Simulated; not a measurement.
# Cost against accuracy in the optics of MnCl2 (model structure)

Settings are changed, step by step, from a base run on MnCl2 (model structure). The structure is a model built here, which may or may not match a known phase.

Method: DFT, PBE+U, plane-wave PAW, default files, scalar-relativistic, independent-particle optical response without local fields.

Most raw output is cut from this account.

In doubt: masses and optical values from hybrid runs of this build are listed as unsure, which bears on optical spectra.

### 1. The starting structure

The cell holds 3 atoms: 1 Mn and 2 Cl. Its edges and angles: a = 3.543 Å, b = 3.543 Å, c = 29.303 Å, α = 90.0°, β = 90.0°, γ = 60.0°. All Br replaced by Cl in a single layer of MnBr2. Vacuum lies along c. The height across the vacuum is the one that the program set for its solve, not the one typed.

### 2. Relaxation

The structure was built or cut out here, so it is relaxed before any spectrum is computed.

This step: DFT, PBE+U, plane-wave PAW, default files, scalar-relativistic, relaxation.

The input, input.yaml:

```yaml
crystal:
  lattice:
    - [3.54327668, 0.0, 0.0]
    - [1.77163834, 3.06856762, 0.0]
    - [0.0, 0.0, 19.00877751]
  atoms:
    - { symbol: Mn, position: [0.0, 0.0, 0.5], spin: 4.0 }
    - { symbol: Cl, position: [0.66666667, 0.66666667, 0.42762389] }
    - { symbol: Cl, position: [0.33333333, 0.33333333, 0.57237611] }
  periodic: [true, true, false]
magnetization:
  spin_polarized: true
kpoints:
  mp_grid: { grid: [9, 9, 1] }
scf:
  occupations: { method: fermi_dirac, width: 0.05 }
hamiltonian:
  xc: pbe
  pseudopotentials: { kind: paw }
  hubbard: [{ species: Mn, l: d, u_eff: 3.9 }]
output:
  forces: true
  stress: true
relax:
  f_tol: 0.02
  max_steps: 50
  cell: {}
```

Run with:

```console
> dft run input.yaml --threads 4 --pin off --max-ram 8192MiB --backend cpu --events-out ev --progress --plain --runs-dir out
```

Wall time 22 s (4 threads of Intel Xeon Platinum 8488C (Sapphire Rapids), shared host); peak memory 0.93 GiB.

With the open boundary the program solves in a cell lengthened to 29.3 Å along the normal; volumes below are of that cell.

Relaxation path:

| step | energy less that of the first step (eV) | largest force component (eV/Å) | volume (Å³) |
| --- | --- | --- | --- |
| 1 | 0.0000 | 0.9145 | 318.61 |
| 2 | -0.1902 | 0.1315 | 335.11 |
| 3 | -0.2344 | 0.0130 | 353.50 |
| 4 | -0.2372 | 0.0005 | 360.17 |
| 5* | -0.2389 | 0.0008 | 360.17 |
| 5* | -0.2389 | 0.0008 | 360.17 |

Relaxation steps marked * repeat the geometry before them on a plane-wave basis chosen anew for their cell, so energy and pressure can jump there.

Forces are held to the 12 operations that the run works with; a distortion that breaks them can't arise in this run.

| cell as run | before | after | change |
| --- | --- | --- | --- |
| a (Å) | 3.543 | 3.767 | +6.3 % |
| b (Å) | 3.543 | 3.767 | +6.3 % |

The atoms that moved most (Å, along periodic axes as changes of fractional coordinates times the final cell, across vacuum about the mean position):

| atom | dx | dy | dz | length |
| --- | --- | --- | --- | --- |
| Cl3 | 0.000 | 0.000 | 0.018 | 0.018 |
| Cl2 | 0.000 | 0.000 | -0.018 | 0.018 |

Final coordinates:

```cif
data_structure
_symmetry_space_group_name_H-M 'P 1'
_symmetry_Int_Tables_number 1
_cell_length_a 3.7673
_cell_length_b 3.7673
_cell_length_c 29.3031
_cell_angle_alpha 90.000
_cell_angle_beta 90.000
_cell_angle_gamma 60.000
_cell_volume 360.17
loop_
_atom_site_label
_atom_site_type_symbol
_atom_site_fract_x
_atom_site_fract_y
_atom_site_fract_z
_atom_site_occupancy
Mn1 Mn 0.00000 0.00000 0.32435 1
Cl2 Cl 0.66667 0.66667 0.27679 1
Cl3 Cl 0.33333 0.33333 0.37191 1
```

The relaxation ends with a largest force component of 8.2e-4 eV/Å.

### 3. Spectrum

With the density converged, the vertical transitions are summed over the zone.

This step: DFT, PBE+U, plane-wave PAW, default files, scalar-relativistic, independent-particle optical response without local fields.

The input, input.yaml:

```yaml
crystal:
  lattice:
    - [3.7673224558, 0.0, 0.0]
    - [1.8836612279, 3.262596951, 0.0]
    - [0.0, 0.0, 17.79]
  atoms:
    - { symbol: Mn, position: [0.0, 0.0, 0.5], spin: 4.0 }
    - { symbol: Cl, position: [0.6666666667, 0.6666666667, 0.4216606941] }
    - { symbol: Cl, position: [0.3333333333, 0.3333333333, 0.5783393059] }
magnetization:
  spin_polarized: true
kpoints:
  mp_grid: { grid: [8, 8, 1] }
scf:
  occupations: { method: gaussian, width: 0.02 }
hamiltonian:
  xc: pbe
  pseudopotentials: { kind: paw }
  hubbard: [{ species: Mn, l: d, u_eff: 3.9 }]
output:
  optics:
    e_range: [0, 15]
    de: 0.05
    sigma: 0.15
    nscf_kmesh: { grid: [15, 15, 1] }
    bands: { spectra_wanted_up_to: 15 }
```

The job ended after 25 s (4 threads; peak memory 1.4 GiB).

Numbers from this step:

* magnetization: 5 μB
* absolute magnetization: 5.000 μB
* site moments: 4.526, 0.05834, 0.05834 μB
* static polarisability along x: 1.251 Å
* onset (0.5 % absorbance, or the direct gap if higher): 5.301 eV
* strongest absorbance peak: 12.00 eV
* peak absorbance: 12.79 %
* least direct gap on the mesh: 4.375 eV
* bands summed: 55
* spectra valid up to: 20.27 eV
* program's estimate of the k-sum error in Im epsilon: 0.8 %
* electrons in the f-sum: 16.26

The absorbance of the free sheet, E ∥ x or y has structure finer than the step of the table below, so its rows give means over 0.5 eV, whole bins alone (the curve runs from 0 to 15 eV). Peaks (eV: height): 6.10: 9.64, 7.00: 12.5, 9.00: 12.4, 9.85: 11.8, 12.00: 12.8, 12.90: 11.4.

The absorbance of the free sheet, E ∥ x or y by photon energy; means over each step:

| photon energy (eV) | absorbance of the free sheet, E ∥ x or y (%) |
| --- | --- |
| 4.0 | 1.1e-4 |
| 4.5 | 0.0214 |
| 5.0 | 0.0958 |
| 5.5 | 3.09 |
| 6.0 | 7.74 |
| 6.5 | 6.94 |
| 7.0 | 10.8 |
| 7.5 | 9.52 |
| 8.0 | 7.50 |
| 8.5 | 8.32 |
| 9.0 | 11.6 |
| 9.5 | 9.89 |
| 10.0 | 10.9 |
| 10.5 | 9.49 |
| 11.0 | 10.3 |
| 11.5 | 10.7 |
| 12.0 | 12.0 |
| 12.5 | 9.17 |
| 13.0 | 10.2 |
| 13.5 | 8.31 |
| 14.0 | 5.91 |
| 14.5 | 4.71 |

### 4. Cutoff, 600 eV

The plane-wave cutoff bounds the basis of the wave functions.

Changes to input.yaml since step 3:

```diff
@@ -19,2 +19,4 @@
   hubbard: [{ species: Mn, l: d, u_eff: 3.9 }]
+basis:
+  ecutwfc: 600
 output:
```

Run time: 46 s. Hardware: 4 threads; peak memory 1.8 GiB; 2.8 min of CPU time.

This step gave:

| Item | Value |
| --- | --- |
| site moments | 4.526, 0.05825, 0.05825 μB |
| onset (0.5 % absorbance, or the direct gap if higher) | 5.302 eV |
| peak absorbance | 12.80 % |

The absorbance of the free sheet has structure finer than the step of the table below, so its rows give means over 0.25 eV, whole bins alone (the curve runs from 0 to 15 eV). Peaks (eV: height): base run 6.100: 9.64, 7.000: 12.5, 9.000: 12.4, 9.850: 11.8, 12.000: 12.8, 12.900: 11.4; cutoff, 600 eV 6.100: 9.64, 7.000: 12.5, 9.000: 12.4, 9.850: 11.8, 12.000: 12.8, 12.900: 11.4.

The runs together. The absorbance of the free sheet by photon energy; means over each step:

| photon energy (eV) | base run (%) | cutoff, 600 eV (%) |
| --- | --- | --- |
| 4.00 | 1.3e-5 | 1.3e-5 |
| 4.25 | 0.00204 | 0.00204 |
| 4.50 | 0.0199 | 0.0199 |
| 4.75 | 0.0501 | 0.0501 |
| 5.00 | 0.0832 | 0.0832 |
| 5.25 | 0.424 | 0.419 |
| 5.50 | 3.35 | 3.34 |
| 5.75 | 5.16 | 5.15 |
| 6.00 | 8.39 | 8.38 |
| 6.25 | 8.11 | 8.12 |
| 6.50 | 6.64 | 6.64 |
| 6.75 | 8.13 | 8.13 |
| 7.00 | 11.9 | 11.9 |
| 7.25 | 10.3 | 10.3 |
| 7.50 | 9.91 | 9.91 |
| 7.75 | 7.81 | 7.80 |
| 8.00 | 7.41 | 7.41 |
| 8.25 | 7.70 | 7.69 |
| 8.50 | 7.85 | 7.86 |
| 8.75 | 10.6 | 10.6 |
| 9.00 | 12.1 | 12.1 |
| 9.25 | 10.4 | 10.4 |
| 9.50 | 9.60 | 9.59 |
| 9.75 | 11.1 | 11.1 |
| 10.00 | 10.9 | 10.9 |
| 10.25 | 10.3 | 10.3 |
| 10.50 | 9.30 | 9.31 |
| 10.75 | 9.43 | 9.43 |
| 11.00 | 10.3 | 10.3 |
| 11.25 | 10.6 | 10.6 |
| 11.50 | 10.6 | 10.6 |
| 11.75 | 11.3 | 11.3 |
| 12.00 | 12.5 | 12.5 |
| 12.25 | 10.6 | 10.6 |
| 12.50 | 8.73 | 8.73 |
| 12.75 | 10.1 | 10.1 |
| 13.00 | 10.5 | 10.5 |
| 13.25 | 8.51 | 8.52 |
| 13.50 | 8.51 | 8.50 |
| 13.75 | 7.47 | 7.47 |
| 14.00 | 5.79 | 5.79 |
| 14.25 | 4.94 | 4.94 |
| 14.50 | 4.60 | 4.60 |
| 14.75 | 4.98 | 4.98 |

The static polarisability stays at 1.25 Å, the least direct gap stays at 4.38 eV, the onset stays at 5.30 eV and the strongest peak stays at 12.0 eV, at 1.8 times the base run's time.

### 5. Hybrid HSE06

A hybrid functional mixes in exact exchange, which opens the gap towards quasiparticle values at a higher cost.

This step: DFT, HSE06+U, plane-wave PAW, default files, scalar-relativistic, independent-particle optical response without local fields.

input.yaml, the sections that differ from step 4:

```yaml
kpoints:
  mp_grid: { grid: [5, 5, 1] }
scf:
  occupations: { method: gaussian, width: 0.02 }
  n_extra_bands: 18
hamiltonian:
  xc: hse06
  pseudopotentials: { kind: paw }
  hubbard: [{ species: Mn, l: d, u_eff: 3.9 }]
output:
  optics:
    e_range: [0, 15]
    de: 0.05
    sigma: 0.15
    nscf_kmesh: { grid: [9, 9, 1] }
    bands: scf
# crystal, magnetization: as in step 4
# basis: removed
```

Elapsed: 8 min, on 4 threads; peak memory 1.8 GiB.

Read-outs, printed or worked out from the files:

```
absolute magnetization        : 5.003 μB
site moments                  : 4.603, 0.04123, 0.04123 μB
static polarisability along x : 0.8734 Å
least direct gap on the mesh  : 5.969 eV
bands summed                  : 33
spectra valid up to           : 12.10 eV
electrons in the f-sum        : 14.78
```

The sum runs over mesh points 0.21 Å⁻¹ apart with no interpolation, so peaks are partly noise of the mesh and static values carry its error.

The runs together. Absorbance of the free sheet against photon energy; read off at these points:

| photon energy (eV) | base run (%) | hybrid HSE06 (%) |
| --- | --- | --- |
| 4.250 | 0.00111 | 0 |
| 4.500 | 0.0194 | 0 |
| 4.750 | 0.0501 | 0 |
| 5.000 | 0.0817 | 0 |
| 5.250 | 0.258 | 0 |
| 5.500 | 3.52 | 0 |
| 5.750 | 4.92 | 0 |
| 6.000 | 8.83 | 1.6e-4 |
| 6.250 | 8.03 | 0.0650 |
| 6.500 | 6.52 | 0.142 |
| 6.750 | 7.69 | 0.511 |
| 7.000 | 12.5 | 0.396 |
| 7.250 | 10.1 | 2.40 |
| 7.500 | 10.2 | 3.46 |
| 7.750 | 7.64 | 3.55 |
| 8.000 | 7.37 | 5.25 |
| 8.250 | 7.82 | 6.90 |
| 8.450 | 7.29 | 15.3 |
| 8.500 | 7.54 | 14.9 |
| 8.750 | 10.7 | 8.85 |
| 9.000 | 12.4 | 18.1 |
| 9.250 | 10.2 | 11.7 |
| 9.500 | 9.49 | 10.6 |
| 9.750 | 11.3 | 9.26 |
| 9.850 | 11.8 | 10.1 |
| 10.000 | 10.8 | 13.4 |
| 10.250 | 10.4 | 11.3 |
| 10.500 | 9.18 | 13.4 |
| 10.750 | 9.36 | 13.9 |
| 11.000 | 10.3 | 8.37 |
| 11.250 | 10.7 | 10.3 |
| 11.500 | 10.6 | 10.8 |
| 11.750 | 11.2 | 12.7 |
| 12.000 | 12.8 | 13.4 |
| 12.250 | 10.6 | - |
| 12.500 | 8.58 | - |
| 12.750 | 10.2 | - |
| 12.900 | 11.4 | - |
| 13.000 | 10.6 | - |
| 13.250 | 8.34 | - |
| 13.500 | 8.63 | - |
| 13.750 | 7.47 | - |
| 14.000 | 5.72 | - |
| 14.250 | 4.95 | - |
| 14.500 | 4.53 | - |
| 14.750 | 4.97 | - |
| 15.000 | 5.40 | - |

The static polarisability goes from 1.25 to 0.873 Å and the least direct gap goes from 4.38 to 5.97 eV, at 19 times the base run's time. Part of this change is the error of a sum at mesh points without interpolation, not the method.

### 6. One more variant

In this try the input is made faulty on purpose, to show what that does.

This step: DFT, PBE+U, plane-wave PAW, default files, scalar-relativistic, independent-particle optical response without local fields.

input.yaml, the sections that differ from step 5:

```yaml
kpoints:
  mp_grid: { grid: [8, 8, 1] }
scf:
  occupations: { method: gaussian, width: 0.02 }
  max_iter: 60
hamiltonian:
  xc: pbe
  pseudopotentials: { kind: paw }
  hubbard: [{ species: Mn, l: d, u_eff: 3.9 }]
output:
  optics:
    e_range: [0, 15]
    de: 0.05
    sigma: "0.1 nm"
    nscf_kmesh: { grid: [15, 15, 1] }
    bands: { spectra_wanted_up_to: 15 }
# crystal, magnetization: as in step 5
```

Run time: 0.02 s. Hardware: 4 threads; peak memory 0.039 GiB.

The run ended with an error.

The program's message: “Error: YAML parse error: error: line 25 column 12: expected [energy], got [length] (`nm`)”

The change that led to it: output.optics.sigma = "0.1 nm".

The cure is to go back to the base run's input.

### 7. Functional LDA

Another local or semilocal functional on the same cell shows how much of the result is the choice of functional.

This step: DFT, LDA+U, plane-wave PAW, default files, scalar-relativistic, independent-particle optical response without local fields.

Changes to input.yaml since step 6:

```diff
@@ -15,5 +15,4 @@
   occupations: { method: gaussian, width: 0.02 }
-  max_iter: 60
 hamiltonian:
-  xc: pbe
+  xc: lda
   pseudopotentials: { kind: paw }
@@ -24,3 +23,3 @@
     de: 0.05
-    sigma: "0.1 nm"
+    sigma: 0.15
     nscf_kmesh: { grid: [15, 15, 1] }
```

It took 25 s on 4 threads; peak memory 1.4 GiB.

This step gave:

| Item | Value |
| --- | --- |
| absolute magnetization | 5.000 μB |
| site moments | 4.495, 0.06574, 0.06574 μB |
| static polarisability along x | 1.341 Å |
| onset (0.5 % absorbance, or the direct gap if higher) | 4.937 eV |
| strongest absorbance peak | 6.754 eV |
| peak absorbance | 12.77 % |
| least direct gap on the mesh | 4.161 eV |
| bands summed | 55 |
| spectra valid up to | 20.39 eV |
| program's estimate of the k-sum error in Im epsilon | 0.89 % |
| electrons in the f-sum | 16.27 |

The absorbance of the free sheet has structure finer than the step of the table below, so its rows give means over 0.5 eV, whole bins alone (the curve runs from 0 to 15 eV). Peaks (eV: height): base run 6.10: 9.64, 7.00: 12.5, 9.00: 12.4, 9.85: 11.8, 12.00: 12.8, 12.90: 11.4; functional LDA 5.75: 9.59, 6.75: 12.8, 8.85: 11.5, 9.60: 12.2, 11.75: 11.5, 12.80: 10.5.

The runs together. Table of absorbance of the free sheet by photon energy; means over each step:

| photon energy (eV) | base run (%) | functional LDA (%) |
| --- | --- | --- |
| 3.5 | 0 | 0 |
| 4.0 | 1.1e-4 | 0.00302 |
| 4.5 | 0.0214 | 0.0473 |
| 5.0 | 0.0958 | 1.63 |
| 5.5 | 3.09 | 5.97 |
| 6.0 | 7.74 | 7.86 |
| 6.5 | 6.94 | 8.52 |
| 7.0 | 10.8 | 10.1 |
| 7.5 | 9.52 | 8.97 |
| 8.0 | 7.50 | 7.83 |
| 8.5 | 8.32 | 10.5 |
| 9.0 | 11.6 | 10.6 |
| 9.5 | 9.89 | 11.1 |
| 10.0 | 10.9 | 9.29 |
| 10.5 | 9.49 | 9.12 |
| 11.0 | 10.3 | 11.2 |
| 11.5 | 10.7 | 10.9 |
| 12.0 | 12.0 | 10.7 |
| 12.5 | 9.17 | 8.92 |
| 13.0 | 10.2 | 9.25 |
| 13.5 | 8.31 | 7.60 |
| 14.0 | 5.91 | 5.04 |
| 14.5 | 4.71 | 4.69 |

The static polarisability goes from 1.25 to 1.34 Å, the least direct gap goes from 4.38 to 4.16 eV, the onset goes from 5.30 to 4.94 eV and the strongest peak, at 12.0 eV before, now lies at 6.75 eV, at about the same cost.

### 8. Biaxial strain, x +2.0 %, y +2.0 %

How does the response follow a deformation of the cell?

This step: DFT, PBE+U, plane-wave PAW, default files, scalar-relativistic, independent-particle optical response without local fields.

Changes to input.yaml since step 7:

```diff
@@ -2,4 +2,4 @@
   lattice:
-    - [3.7673224558, 0.0, 0.0]
-    - [1.8836612279, 3.262596951, 0.0]
+    - [3.8426689049, 0.0, 0.0]
+    - [1.9213344525, 3.32784889, 0.0]
     - [0.0, 0.0, 17.79]
@@ -16,3 +16,3 @@
 hamiltonian:
-  xc: lda
+  xc: pbe
   pseudopotentials: { kind: paw }
```

It took 26 s on 4 threads; peak memory 1.4 GiB.

Read-outs, printed or worked out from the files:

| Quantity | Value |
| --- | --- |
| absolute magnetization | 5.001 μB |
| site moments | 4.559, 0.05085, 0.05085 μB |
| static polarisability along x | 1.229 Å |
| onset (0.5 % absorbance, or the direct gap if higher) | 5.143 eV |
| strongest absorbance peak | 6.994 eV |
| peak absorbance | 13.09 % |
| least direct gap on the mesh | 4.260 eV |
| bands summed | 56 |
| spectra valid up to | 20.63 eV |
| program's estimate of the k-sum error in Im epsilon | 0.81 % |
| electrons in the f-sum | 16.22 |

The atoms keep their fractional positions in the strained cell; they aren't relaxed.

The absorbance of the free sheet has structure finer than the step of the table below, so its rows give means over 0.25 eV, whole bins alone (the curve runs from 0 to 15 eV). Peaks (eV: height): base run 6.100: 9.64, 7.000: 12.5, 9.000: 12.4, 9.850: 11.8, 12.000: 12.8, 12.900: 11.4; biaxial strain, x +2.0 %, y +2.0 % 6.000: 8.60, 7.000: 13.1, 8.950: 11.1, 9.700: 11.5, 11.900: 12.2, 12.750: 10.0.

The runs together. Table of absorbance of the free sheet by photon energy; means over each step:

| photon energy (eV) | base run (%) | biaxial strain, x +2.0 %, y +2.0 % (%) |
| --- | --- | --- |
| 4.00 | 1.3e-5 | 2.3e-4 |
| 4.25 | 0.00204 | 0.00849 |
| 4.50 | 0.0199 | 0.0380 |
| 4.75 | 0.0501 | 0.0737 |
| 5.00 | 0.0832 | 0.184 |
| 5.25 | 0.424 | 1.40 |
| 5.50 | 3.35 | 4.37 |
| 5.75 | 5.16 | 6.26 |
| 6.00 | 8.39 | 8.26 |
| 6.25 | 8.11 | 6.99 |
| 6.50 | 6.64 | 6.60 |
| 6.75 | 8.13 | 8.72 |
| 7.00 | 11.9 | 12.5 |
| 7.25 | 10.3 | 10.9 |
| 7.50 | 9.91 | 8.35 |
| 7.75 | 7.81 | 7.50 |
| 8.00 | 7.41 | 6.91 |
| 8.25 | 7.70 | 7.11 |
| 8.50 | 7.85 | 8.71 |
| 8.75 | 10.6 | 10.1 |
| 9.00 | 12.1 | 10.8 |
| 9.25 | 10.4 | 8.81 |
| 9.50 | 9.60 | 9.99 |
| 9.75 | 11.1 | 11.1 |
| 10.00 | 10.9 | 9.42 |
| 10.25 | 10.3 | 8.59 |
| 10.50 | 9.30 | 8.12 |
| 10.75 | 9.43 | 9.06 |
| 11.00 | 10.3 | 10.9 |
| 11.25 | 10.6 | 11.0 |
| 11.50 | 10.6 | 10.5 |
| 11.75 | 11.3 | 11.5 |
| 12.00 | 12.5 | 11.4 |
| 12.25 | 10.6 | 8.82 |
| 12.50 | 8.73 | 8.76 |
| 12.75 | 10.1 | 9.78 |
| 13.00 | 10.5 | 8.69 |
| 13.25 | 8.51 | 8.31 |
| 13.50 | 8.51 | 7.67 |
| 13.75 | 7.47 | 6.01 |
| 14.00 | 5.79 | 4.79 |
| 14.25 | 4.94 | 4.47 |
| 14.50 | 4.60 | 4.67 |
| 14.75 | 4.98 | 4.97 |

The static polarisability goes from 1.25 to 1.23 Å, the least direct gap goes from 4.38 to 4.26 eV, the onset goes from 5.30 to 5.14 eV and the strongest peak, at 12.0 eV before, now lies at 6.99 eV (another peak of like height takes the lead), at about the same cost.

### 9. Runs side by side

Missteps, static runs and runs along another axis are left out of this table.

Times are for 4 threads of Intel Xeon Platinum 8488C (Sapphire Rapids), shared host. The runs compared:

| no. | run | static polarisability along x (Å) | least direct gap on the mesh (eV) | time | memory (GiB) |
| --- | --- | --- | --- | --- | --- |
| 1 | spectrum | 1.251 | 4.375 | 25 s | 1.4 |
| 2 | cutoff, 600 eV | 1.251 | 4.375 | 46 s | 1.8 |
| 3 | hybrid HSE06 (k not converged) | 0.8734 | 5.969 | 8 min | 1.8 |
| 4 | functional LDA | 1.341 | 4.161 | 25 s | 1.4 |
| 5 | biaxial strain, x +2.0 %, y +2.0 % | 1.229 | 4.260 | 26 s | 1.4 |

### 10. Summary of results

```yaml
static_polarisability_along_x: 1.25 Å
onset_0p5_absorbance_or_the_direct_gap_if_higher: 5.30 eV
strongest_absorbance_peak: 12.0 eV
peak_absorbance: 12.8 %
```

**Reading.** The static polarisability, missteps apart, moves most in “hybrid HSE06” (-30 %, partly through the sum over k), “functional LDA” (+7 %) and “biaxial strain, x +2.0 %, y +2.0 %” (-2 %). It changes by under 1 % in “cutoff, 600 eV”. The absorbance passes 0.5 % only at 5.30 eV, 0.93 eV above the least direct gap: the lowest transitions are weak or forbidden for this polarisation, or few states take part. Across the runs of step 9 the static polarisability along x runs from 0.873 Å (hybrid HSE06 (k not converged)) to 1.34 Å (functional LDA), while the wall time spans a factor of 19. Excitons and phonon-assisted transitions are missing, and so are local fields. In the base run ε includes the program's bounded estimate of what the bands above those summed add. The magnetic state comes from one start and need not be the lowest. In the base run the cell is 17.8 Å high, and the in-plane polarisability is (ε − 1) times that height over 4π; a run in another cell uses its own height.

[Logs are printed without paths, hosts, clocks, repeated set-up lines and the standing remarks that a program may print on its own settings, such as how far it seeks lower states.]

[Hosts, paths, dates, database ids (printed as entryN), source tags and the programs' standing remarks are cut or masked in the printed files.]
